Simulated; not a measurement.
## Gd2BiO2: which magnetic order is lowest

Wanted: the moments of Gd2BiO2 and the energy of each order that was tried.

Method: PBE; plane-wave spin-polarised DFT, collinear, default PAW files, self-consistent single point.

## (1) Set-up

It takes space group I4/mmm (No. 139, tetragonal). The conventional cell has a = 3.912 Å, b = 3.912 Å, c = 13.630 Å, α = 90.00°, β = 90.00°, γ = 90.00°. Gd has 4 O at 2.26 Å nearest. Bi has 8 Gd at 3.58 Å nearest. Nearest to O lie 4 Gd at 2.26 Å. Farther neighbours and most contacts between anions are not listed.

## (2) Start 1: ferro ++

The density is converged from the given moments; the state reached depends on that start.

All moments start parallel, the simplest order.

Input file input.yaml:

```yaml
crystal:
  lattice:
    - [-1.95599604, 1.95599604, 6.81515531]
    - [1.95599604, -1.95599604, 6.81515531]
    - [1.95599604, 1.95599604, -6.81515531]
  atoms:
    - { symbol: Gd, position: [0.66636983, 0.66636983, 0.0], spin: 7.0 }
    - { symbol: Gd, position: [0.33363017, 0.33363017, 0.0], spin: 7.0 }
    - { symbol: Bi, position: [0.0, 0.0, 0.0] }
    - { symbol: O, position: [0.75, 0.25, 0.5] }
    - { symbol: O, position: [0.25, 0.75, 0.5] }
magnetization:
  spin_polarized: true
kpoints:
  mp_grid: { grid: [10, 10, 10] }
hamiltonian:
  xc: pbe
scf:
  occupations: { method: fermi_dirac, width: 0.1 }
  lower_state_search: "off"
checkpoint:
  write: ground.run
  compress: false
  write_wavefunctions: false
  write_every: 100000
```

The run is started by

```
> dft run input.yaml --threads 4 --pin off --max-ram 8192MiB --backend cpu --events-out ev --progress --plain --runs-dir out
```

Numbers of over 12 decimals in the logs are rounded to 6 here.

Log:

```text
basis.fft_grid_basis auto: the FFT boxes are laid along the combinations [[1, 0, 1], [0, 1, 1], [0, 0, 1]] of the cell's own vectors, 3.912, 3.912 and 7.355 Å long. The dense box has 27×27×50 points. Along the cell's own vectors, as sized, it would have 50×50×50, 3.43 times as many. Of the 16 symmetry operations that the crystal satisfies within crystal.symmetry.tolerance (time reversal apart; of a slab, those that k [...]
Engine: dft, aarch64-unknown-linux-gnu
Pseudopotentials: kind: paw
Pseudopotential: Gd, paw, valence charge 18, recommended cutoff 420 eV (normal), Gd.paw
Pseudopotential: Bi, paw, valence charge 15, recommended cutoff 420 eV (normal), Bi.paw
Pseudopotential: O, paw, valence charge 6, recommended cutoff 420 eV (normal), O.paw
Functional definition: PBE
  parameter kappa = 0.804
  parameter beta = 0.066725
  exchange = pbe_x(kappa = kappa, mu = beta*pi^2/3)
  correlation = pbe_c(beta = beta)
Crystal: 5 atoms, lattice volume = 104.297 Å³
Basis set: ecut = 420 eV, 2035 PW (Γ), FFT grids on a1+a3, a2+a3, a3
Bands: 47, of which v1, the nominal top of the filled ones, is band 32 counted from 1 (31 counted from 0)
Symmetry: 16 space group operations
Space group: I4/mmm (ITA 139), of the structure as read, at distance tolerance 4.7e-5 Å
Magnetic group: BNS 139.531 (UNI 1191), of the structure as read, at distance tolerance 4.7e-5 Å
k-points: 102 of 1000
Non-local potential: Gd, projectors of the file, l = 0: 3, l = 1: 2, l = 2: 2, l = 3: 3
Non-local potential: Bi, projectors of the file, l = 0: 2, l = 1: 2, l = 2: 2, l = 3: 2
Non-local potential: O, projectors of the file, l = 0: 2, l = 1: 2, l = 2: 1
PAW form: soft (Blöchl's): semilocal exchange-correlation on the pseudo side does not see the compensation charge
PAW one-centre angular grid: Gd, 590 points (default); XC on 64 Gauss nodes
PAW one-centre angular grid: Bi, 590 points (default); XC on 64 Gauss nodes
PAW one-centre angular grid: O, 110 points (default); XC on 64 Gauss nodes
Initial density: superposition of atomic densities (chi_scale 0.1, normalization cell, long waves kept (reshape's long-wave potential 0.26 eV rms))
Starting moments: Σ|m| = 14 μB on 2 of 5 sites
Initial wavefunctions: pseudopotential atomic-orbital guess
Functional: x = pbe(κ = 0.804, μ = 0.219515), c = pbe(β = 0.066725)
SCF iter   1: F=—  HF=-32201.967441 eV  |F-HF|=—  |Δ(HF+E_count)|=         —  Δρ=2.08e-1 (↑2.08e-1 ↓1.09e-1)  dr2=8.73e1  dr2_m=1.12e1  M=10.725 μB ∫|m|=10.727 μB  β_m=0.09  ethr=3.10e-3  ⟨swp⟩=5.8  Hψ=33118  notcnv=0
Mixer restart at iter 1: flushing history
preconditioner: auto → Kerker (q_TF=auto, 2.508 Å⁻¹)  [metal: Δε(μ)=0.002 eV  Ē_g=13.343 eV  σ=0.100 eV  W_gap=0.01  n_scr=32 (ndim 8)  ℏωp=27.9 eV  f_vac=0.000  D(μ)=22.08/eV (n_scr^D=392)]
spin=Collinear: Kerker preconditioning applied to the charge; magnetization (m = ρ↑ − ρ↓) channel mixes plain (no charge-response kernel on spin).
SCF iter   2: F=—  HF=-32199.148879 eV  |F-HF|=—  |Δ(HF+E_count)|=    2.82e0  Δρ=1.99e-1 (↑1.79e-1 ↓1.99e-1)  dr2=2.13e0  dr2_m=3.36e1  M=13.868 μB ∫|m|=14.072 μB  β_m=0.30  ethr=3.10e-3  ⟨swp⟩=3.6  Hψ=20668  notcnv=0  defer=582
Mixer restart at iter 2: flushing history
SCF iter   3: F=—  HF=-32198.678439 eV  |F-HF|=—  |Δ(HF+E_count)|=   4.70e-1  Δρ=1.44e-1 (↑1.29e-1 ↓1.44e-1)  dr2=1.76e0  dr2_m=1.74e1  M=13.825 μB ∫|m|=13.955 μB  β_m=0.55  ethr=3.10e-3  ⟨swp⟩=2.3  Hψ=20072  notcnv=0  defer=465
Mixer restart at iter 3: flushing history
SCF iter   4: F=—  HF=-32197.341819 eV  |F-HF|=—  |Δ(HF+E_count)|=    1.34e0  Δρ=7.52e-2 (↑6.41e-2 ↓7.52e-2)  dr2=1.18e0  dr2_m=4.38e0  M=13.806 μB ∫|m|=13.855 μB  β_m=0.90  ethr=2.79e-3  ⟨swp⟩=2.0  Hψ=18247  notcnv=0  defer=465
Mixer restart at iter 4: flushing history
SCF iter   5: F=—  HF=-32197.417129 eV  |F-HF|=—  |Δ(HF+E_count)|=   7.53e-2  Δρ=2.28e-2 (↑1.60e-2 ↓2.28e-2)  dr2=5.52e-1  dr2_m=2.13e-1  M=13.858 μB ∫|m|=13.871 μB  β_m=0.30  ethr=1.88e-3  ⟨swp⟩=2.1  Hψ=17170  notcnv=0  defer=508
Mixer restart at iter 5: flushing history
spin-set hold released at iteration 5 (site moments contracting): the magnetisation degrees of freedom join the quasi-Newton model from the next iteration; the mixer history was flushed
[...]
SCF iter   9: F=—  HF=-32204.152607 eV  |F-HF|=—  |Δ(HF+E_count)|=   1.64e-2  Δρ=1.21e-3 (↑1.21e-3 ↓1.18e-3)  dr2=2.70e-2  dr2_m=2.12e-5  M=13.966 μB ∫|m|=14.015 μB  β_m=0.79  ethr=1.21e-4  ⟨swp⟩=2.2  Hψ=14285  notcnv=0  defer=482
SCF iter  10: F=—  HF=-32204.149240 eV  |F-HF|=—  |Δ(HF+E_count)|=   3.37e-3  Δρ=8.06e-4 (↑5.18e-4 ↓8.06e-4)  dr2=8.19e-3  dr2_m=5.94e-5  M=13.961 μB ∫|m|=14.008 μB  β_m=0.90  ethr=4.29e-5  ⟨swp⟩=1.6  Hψ=11951  notcnv=0  defer=467
SCF iter  11: F=—  HF=-32204.147466 eV  |F-HF|=—  |Δ(HF+E_count)|=   1.77e-3  Δρ=4.54e-4 (↑4.54e-4 ↓4.26e-4)  dr2=7.53e-4  dr2_m=6.51e-6  M=13.956 μB ∫|m|=14.001 μB  β_m=0.77  ethr=1.30e-5  ⟨swp⟩=2.2  Hψ=12704  notcnv=0  defer=463
SCF iter  12: F=—  HF=-32204.147158 eV  |F-HF|=—  |Δ(HF+E_count)|=   3.08e-4  Δρ=2.97e-4 (↑1.76e-4 ↓2.97e-4)  dr2=2.72e-4  dr2_m=1.00e-5  M=13.959 μB ∫|m|=14.005 μB  β_m=0.80  ethr=1.19e-6  ⟨swp⟩=2.0  Hψ=17393  notcnv=0  defer=463
SCF iter  13: F=—  HF=-32204.147164 eV  |F-HF|=—  |Δ(HF+E_count)|=   6.21e-6  Δρ=7.85e-5 (↑7.85e-5 ↓7.39e-5)  dr2=3.11e-5  dr2_m=3.82e-7  M=13.958 μB ∫|m|=14.004 μB  β_m=0.90  ethr=4.32e-7  ⟨swp⟩=2.0  Hψ=15548  notcnv=0  defer=463
SCF iter  14: F=—  HF=-32204.147165 eV  |F-HF|=—  |Δ(HF+E_count)|=   2.79e-7  Δρ=3.23e-5 (↑2.66e-5 ↓3.23e-5)  dr2=6.56e-6  dr2_m=3.08e-8  M=13.958 μB ∫|m|=14.004 μB  β_m=0.95  ethr=4.94e-8  ⟨swp⟩=2.0  Hψ=15648  notcnv=0  defer=463
SCF iter  15: F=—  HF=-32204.147165 eV  |F-HF|=—  |Δ(HF+E_count)|=   8.05e-7  Δρ=1.15e-5 (↑8.37e-6 ↓1.15e-5)  dr2=3.89e-7  dr2_m=1.74e-8  M=13.958 μB ∫|m|=14.004 μB  β_m=0.97  ethr=1.04e-8  ⟨swp⟩=2.0  Hψ=15574  notcnv=0  defer=463
iter 16 met the thresholds in force, and the SCF goes on: an eigenvalue changes by 0.59 meV, over its tolerance of 0.50 meV (output.eigenvalues, Limitations)
SCF iter  16: F=-32204.147165 eV  HF=-32204.147166 eV  |F-HF|=2.13e-8  |Δ(HF+E_count)|=   1.23e-7  Δρ=3.08e-6 (↑2.82e-6 ↓3.08e-6)  dr2=4.56e-8  dr2_m=3.44e-10  M=13.958 μB ∫|m|=14.004 μB  β_m=0.96  ethr=1.59e-10  ⟨swp⟩=3.1  Hψ=23187  notcnv=0
SCF iter  17: F=-32204.147166 eV  HF=-32204.147166 eV  |F-HF|=8.62e-10  |Δ(HF+E_count)|=  2.95e-10  Δρ=1.13e-6 (↑1.12e-6 ↓1.13e-6)  dr2=5.02e-9  dr2_m=5.51e-11  M=13.958 μB ∫|m|=14.004 μB  ethr=7.23e-11  ⟨swp⟩=1.2  Hψ=25185  notcnv=0
SCF 1 converged in 17 iterations: F = -32204.147166 eV  dr2 = 5.02e-9
  greatest PAW one-centre occupation: 0.999 electrons in one spin orbital (limit 2), on the Gd atom at site 1 (counted from 0), in its partial waves of l = 0
SCF converged after 17 iterations
an eigenvalue changed by more than its tolerance at an iteration that met the thresholds in force, so the SCF went on 1 time: the last check found none over its tolerance
Magnetization: 13.9581 μB (38.4790 up, 24.5210 down)
Absolute magnetization: 14.0050 μB (∫|ρ↑−ρ↓|, with the PAW one-centre terms)
Spin contamination: 0.0617 ħ² per cell (⟨S²⟩ above its minimum at these occupations)
Per-site moments (μB) at R_I (Å): [(6.762460, 0.933864), (6.762460, 0.933864), (-0.018305, 1.475469), (0.00951085, 0.933864), (0.00951085, 0.933864)]
Free energy (F): -32204.147166 eV
Harris-Foulkes:  -32204.147166 eV  (|F-HF|=8.62e-10)
Internal energy: -32204.120943 eV  (E = F + TS)
E sigma→0 (E₀):  -32204.134054 eV
Entropy (-TS):   -0.026222 eV (-5.244 meV/atom)
Fermi energy:    12.297315 eV
--- Per-component energies (eV) ---
  E_band       = -91.906941
  E_kinetic    = 1462.942374
  E_local      = -6784.509506  (includes V_loc(G=0)·N_el)
  E_nonlocal   = 1233.257853
  E_hartree    = 2702.379291
  E_xc         = -767.988947
  E_vxc        = -842.028557  (∫ρ·V_xc dr)
  E_paw        = -23879.270060  (= ΣΔE_a)
  E_vpaw       = -566.334507  (= ΣTr[D̂ρ^β])
  E_aug_tail   = 0.004432  (compensation charges beyond the density's cutoff)
  E_ewald      = -6170.936381
  E_smearing   = -0.026222  (= −TS)
  E_closure    = 0.000000  (closes the sum)
  Σ components = -32204.147166   (vs F -32204.147166, Δ=0.00e0)
```

It took 37 s on 4 threads of Arm Neoverse V1, shared host; peak memory 0.88 GiB; 2.1 min of CPU time.

Site moment by atom:

```csv
atom,site moment (μB)
Gd1,6.76
Gd2,6.76
Bi3,-0.02
O4,0.01
O5,0.01
```

The run ends ferromagnetic, with moments up to 6.76 μB.

## (3) Run 2 (antiferro +−)

Opposed moments come next; the k mesh has the same density, so that energies compare.

Changes to input.yaml since step 2:

```diff
@@ -7,3 +7,3 @@
     - { symbol: Gd, position: [0.66636983, 0.66636983, 0.0], spin: 7.0 }
-    - { symbol: Gd, position: [0.33363017, 0.33363017, 0.0], spin: 7.0 }
+    - { symbol: Gd, position: [0.33363017, 0.33363017, 0.0], spin: -7.0 }
     - { symbol: Bi, position: [0.0, 0.0, 0.0] }
```

Log:

```text
[...]
Crystal: 5 atoms, lattice volume = 104.297 Å³
Basis set: ecut = 420 eV, 2035 PW (Γ), FFT grids on a1+a3, a2+a3, a3
Bands: 47, of which v1, the nominal top of the filled ones, is band 32 counted from 1 (31 counted from 0)
Symmetry: 8 space group operations
[...]
k-points: 102 of 1000 (time reversal used)
[...]
Starting moments: Σ|m| = 14 μB on 2 of 5 sites
Starting magnetic order: antiferromagnet; an inversion exchanges its spin sublattices: spin-degenerate at every k-point
[...]
SCF iter   1: F=—  HF=-32202.260522 eV  |F-HF|=—  |Δ(HF+E_count)|=         —  Δρ=1.66e-1 (↑1.66e-1 ↓1.66e-1)  dr2=8.87e1  dr2_m=1.08e1  M=-0.000 μB ∫|m|=10.417 μB  β_m=0.09  ethr=3.10e-3  ⟨swp⟩=5.4  Hψ=33092  notcnv=0  defer=177
[...]
SCF iter  18: F=-32204.163581 eV  HF=-32204.163581 eV  |F-HF|=1.84e-9  |Δ(HF+E_count)|=   9.70e-9  Δρ=1.20e-6 (↑1.18e-6 ↓1.20e-6)  dr2=5.16e-9  dr2_m=3.83e-11  M=-0.000 μB ∫|m|=14.013 μB  ethr=8.99e-11  ⟨swp⟩=1.0  Hψ=23114  notcnv=0
SCF 1 converged in 18 iterations: F = -32204.163581 eV  dr2 = 5.16e-9
[...]
SCF converged after 18 iterations
[...]
Magnetization: -0.0000 μB (31.5000 up, 31.5000 down)
Absolute magnetization: 14.0139 μB (∫|ρ↑−ρ↓|, with the PAW one-centre terms)
[...]
Per-site moments (μB) at R_I (Å): [(6.759661, 0.933864), (-6.759662, 0.933864), (3.685254257881032e-8, 1.475469), (7.794825028010894e-8, 0.933864), (7.794825094006142e-8, 0.933864)]
Free energy (F): -32204.163581 eV
[...]
Internal energy: -32204.136799 eV  (E = F + TS)
E sigma→0 (E₀):  -32204.150190 eV
Entropy (-TS):   -0.026782 eV (-5.356 meV/atom)
Fermi energy:    12.305220 eV
[...]
```

Run time: 59 s. Hardware: 4 threads; peak memory 0.93 GiB.

Site moment by atom:

```csv
atom,site moment (μB)
Gd1,6.76
Gd2,-6.76
Bi3,0.00
O4,0.00
O5,0.00
```

The run ends antiferromagnetic, with moments up to 6.76 μB, 3.28 meV an atom below the first run in free energy.

## (4) Run 3 (antiferro q=(0,0,1/2) +−+−)

Wavevectors q are in fractions of the reciprocal vectors of the first cell as typed.

This order needs a doubled cell of 10 atoms.

input.yaml, the sections that differ from step 3:

```yaml
crystal:
  lattice:
    - [-1.95599604, 1.95599604, 6.81515531]
    - [1.95599604, -1.95599604, 6.81515531]
    - [3.91199208, 3.91199208, -13.63031062]
  atoms:
    - { symbol: Gd, position: [0.66636983, 0.66636983, 0.0], spin: 7.0 }
    - { symbol: Gd, position: [0.66636983, 0.66636983, 0.5], spin: -7.0 }
    - { symbol: Gd, position: [0.33363017, 0.33363017, 0.0], spin: 7.0 }
    - { symbol: Gd, position: [0.33363017, 0.33363017, 0.5], spin: -7.0 }
    - { symbol: Bi, position: [0.0, 0.0, 0.0] }
    - { symbol: Bi, position: [0.0, 0.0, 0.5] }
    - { symbol: O, position: [0.75, 0.25, 0.25] }
    - { symbol: O, position: [0.75, 0.25, 0.75] }
    - { symbol: O, position: [0.25, 0.75, 0.25] }
    - { symbol: O, position: [0.25, 0.75, 0.75] }
kpoints:
  mp_grid: { grid: [10, 10, 5] }
# magnetization, hamiltonian, scf, checkpoint: as in step 3
```

Log:

```text
[...]
Crystal: 10 atoms, lattice volume = 208.594 Å³
Basis set: ecut = 420 eV, 4069 PW (Γ), FFT grids on a1+a2+a3, a2, −a1+a2
Bands: 93, of which v1, the nominal top of the filled ones, is band 63 counted from 1 (62 counted from 0)
[... 1 set-up line as in the run before ...]
[...]
k-points: 93 of 500
[...]
Starting moments: Σ|m| = 28 μB on 4 of 10 sites
[...]
Free energy (F): -64408.326172 eV
[...]
Internal energy: -64408.272628 eV  (E = F + TS)
E sigma→0 (E₀):  -64408.299400 eV
Entropy (-TS):   -0.053544 eV (-5.354 meV/atom)
Fermi energy:    12.301599 eV
[...]
[key lines of the parts left out:]
SCF converged after 16 iterations
Magnetization: 0.0000 μB (63.0000 up, 63.0000 down)
```

Elapsed: 60 s, on 4 threads; peak memory 2.2 GiB.

Site moment by atom:

```csv
atom,site moment (μB)
Gd1,6.76
Gd2,-6.76
Gd3,6.76
Gd4,-6.76
Bi5,0.00
Bi6,0.00
O7,0.00
O8,0.00
O9,0.00
O10,0.00
```

The run ends antiferromagnetic, with moments up to 6.76 μB, 3.18 meV an atom below the first run in free energy.

## (5) Order 4, typed as antiferro q=(0,1/2,0) +−+−

A self-consistent run from these starting moments shows which magnetic state they lead to.

This order needs a doubled cell of 10 atoms.

This run holds the same structure in another cell (b 7.355 → 14.710 Å, c 14.710 → 7.355 Å).

input.yaml, the sections that differ from step 4:

```yaml
crystal:
  lattice:
    - [-1.95599604, 1.95599604, 6.81515531]
    - [3.91199208, -3.91199208, 13.63031062]
    - [1.95599604, 1.95599604, -6.81515531]
  atoms:
    - { symbol: Gd, position: [0.66636983, 0.333184915, 0.0], spin: 7.0 }
    - { symbol: Gd, position: [0.66636983, 0.833184915, 0.0], spin: -7.0 }
    - { symbol: Gd, position: [0.33363017, 0.166815085, 0.0], spin: 7.0 }
    - { symbol: Gd, position: [0.33363017, 0.666815085, 0.0], spin: -7.0 }
    - { symbol: Bi, position: [0.0, 0.0, 0.0] }
    - { symbol: Bi, position: [0.0, 0.5, 0.0] }
    - { symbol: O, position: [0.75, 0.125, 0.5] }
    - { symbol: O, position: [0.75, 0.625, 0.5] }
    - { symbol: O, position: [0.25, 0.375, 0.5] }
    - { symbol: O, position: [0.25, 0.875, 0.5] }
kpoints:
  mp_grid: { grid: [10, 5, 10] }
# magnetization, hamiltonian, scf, checkpoint: as in step 4
```

Log:

```text
[...]
Crystal: 10 atoms, lattice volume = 208.594 Å³
Basis set: ecut = 420 eV, 4075 PW (Γ), FFT grids on a1+a3, a2+2a3, a3
Bands: 93, of which v1, the nominal top of the filled ones, is band 63 counted from 1 (62 counted from 0)
Symmetry: 4 space group operations
[...]
k-points: 141 of 500
[...]
Starting moments: Σ|m| = 28 μB on 4 of 10 sites
[...]
Free energy (F): -64408.319074 eV
[...]
Internal energy: -64408.265806 eV  (E = F + TS)
E sigma→0 (E₀):  -64408.292440 eV
Entropy (-TS):   -0.053268 eV (-5.327 meV/atom)
Fermi energy:    12.305121 eV
[...]
[key lines of the parts left out:]
SCF converged after 16 iterations
Magnetization: 0.0000 μB (63.0000 up, 63.0000 down)
```

It took 97 s on 4 threads; peak memory 2.9 GiB; 6.2 min of CPU time.

The run ends antiferromagnetic, with moments up to 6.76 μB, 2.47 meV an atom below the first run in free energy.

## (6) Energies of the orders

Lowest of the starts tried; no proof of the ground state. Ranking, by row:

```csv
typed order,final state,order kept,energy over the lowest (meV an atom),energy (meV a magnetic atom),largest moment (μB),net moment (μB a cell),atoms
antiferro +-,antiferromagnetic,yes,0,0,6.76,0,5
"antiferro q=(0,0,1/2) +-+-",antiferromagnetic,yes,0.099,0.248,6.757,0,10
"antiferro q=(0,1/2,0) +-+-",antiferromagnetic,yes,0.809,2.022,6.76,0,10
ferro ++,ferromagnetic,yes,3.283,8.208,6.762,13.96,5
```

## (7) Against a Heisenberg model

Couplings from a run on the lowest state (constrained moments), the nearest shells, then any above a tenth of the largest J:

```csv
pair,distance (Å),mean J (meV),range within the shell (meV)
Gd–Gd,3.58,-1.14,0
Gd–Gd,3.91,-0.597,0
Gd–Gd,4.54,-0.214,0
Gd–Gd,5.53,0.0240,0
Gd–Gd,5.99,0.155,0
Gd–Gd,6.59,0.00255,0
Gd–Gd,7.15,-0.00754,0
Gd–Gd,7.36,0.0027,0
```

With E = −Σ J e·e over ordered pairs, summed pair by pair out to 11.96 Å, the orders cost (meV a magnetic atom):

```csv
typed order,self-consistent,from the couplings
antiferro +-,0.0,0.0
"antiferro q=(0,0,1/2) +-+-",0.2,0.5
"antiferro q=(0,1/2,0) +-+-",2.0,2.3
ferro ++,8.2,8.3
```

## (8) What came out

```json
{
  "lowest state found": "antiferromagnetic (typed antiferro +−)",
  "largest site moment in that state": "6.76 μB",
  "net moment a cell in that state": "0 μB",
  "next state": "antiferromagnetic, 0.248 meV a magnetic atom higher"
}
```

What this shows: Of the runs that finished, the antiferromagnetic state from the start «antiferro +−» lies lowest, with moments up to 6.76 μB, 0.25 meV a magnetic atom below the next, another antiferromagnetic state. The two lowest states lie so close that the mesh, the functional or spin–orbit coupling could swap them. The moments on Gd change by no more than 1 % between the orders, so they keep their size. A coupling run on the lowest state with moments reads a negative rotation (-3.1 meV a cell at q = (0.20, 0.20, 0.30) of its cell, a point of a coarse mesh), so another order, collinear or not, may lie lower; for orders in the ranking the self-consistent energies outweigh this reading. The couplings rank the orders as the self-consistent runs do; the largest miss is 0.259 meV, on an order at 0.248 meV.

**Limits.** Only free energies at a smearing of 0.1 eV are compared; with states at the Fermi level the differences shift at zero width. Only 4 distinct end states were reached, which is no proof of the ground state: further patterns and wavevectors are not in the ranking. The cell is a computed entry of a database, at its computed volume; whether it is the phase that this substance takes at low temperature was not checked, so the results belong to this structure alone. The program's own search for lower states was off in the run that this rests on. Without a U the 4f levels lie too near the Fermi level, which distorts moments, couplings and any orbital moment. The 4f shell is half filled, so it carries no orbital moment to first order.

[Logs and program files are shortened in this print: banners, set-up blocks, solver, clock and traceback lines can be left out without a mark of their own.]

[Logs are printed without paths, hosts, clocks, repeated set-up lines and the standing remarks that a program may print on its own settings, such as how far it seeks lower states.]

[Hosts, paths, dates, database ids (printed as entryN), source tags and the programs' standing remarks are cut or masked in the printed files.]

[Where a cell is said to come from a database of computed structures, the database is the Materials Project.]
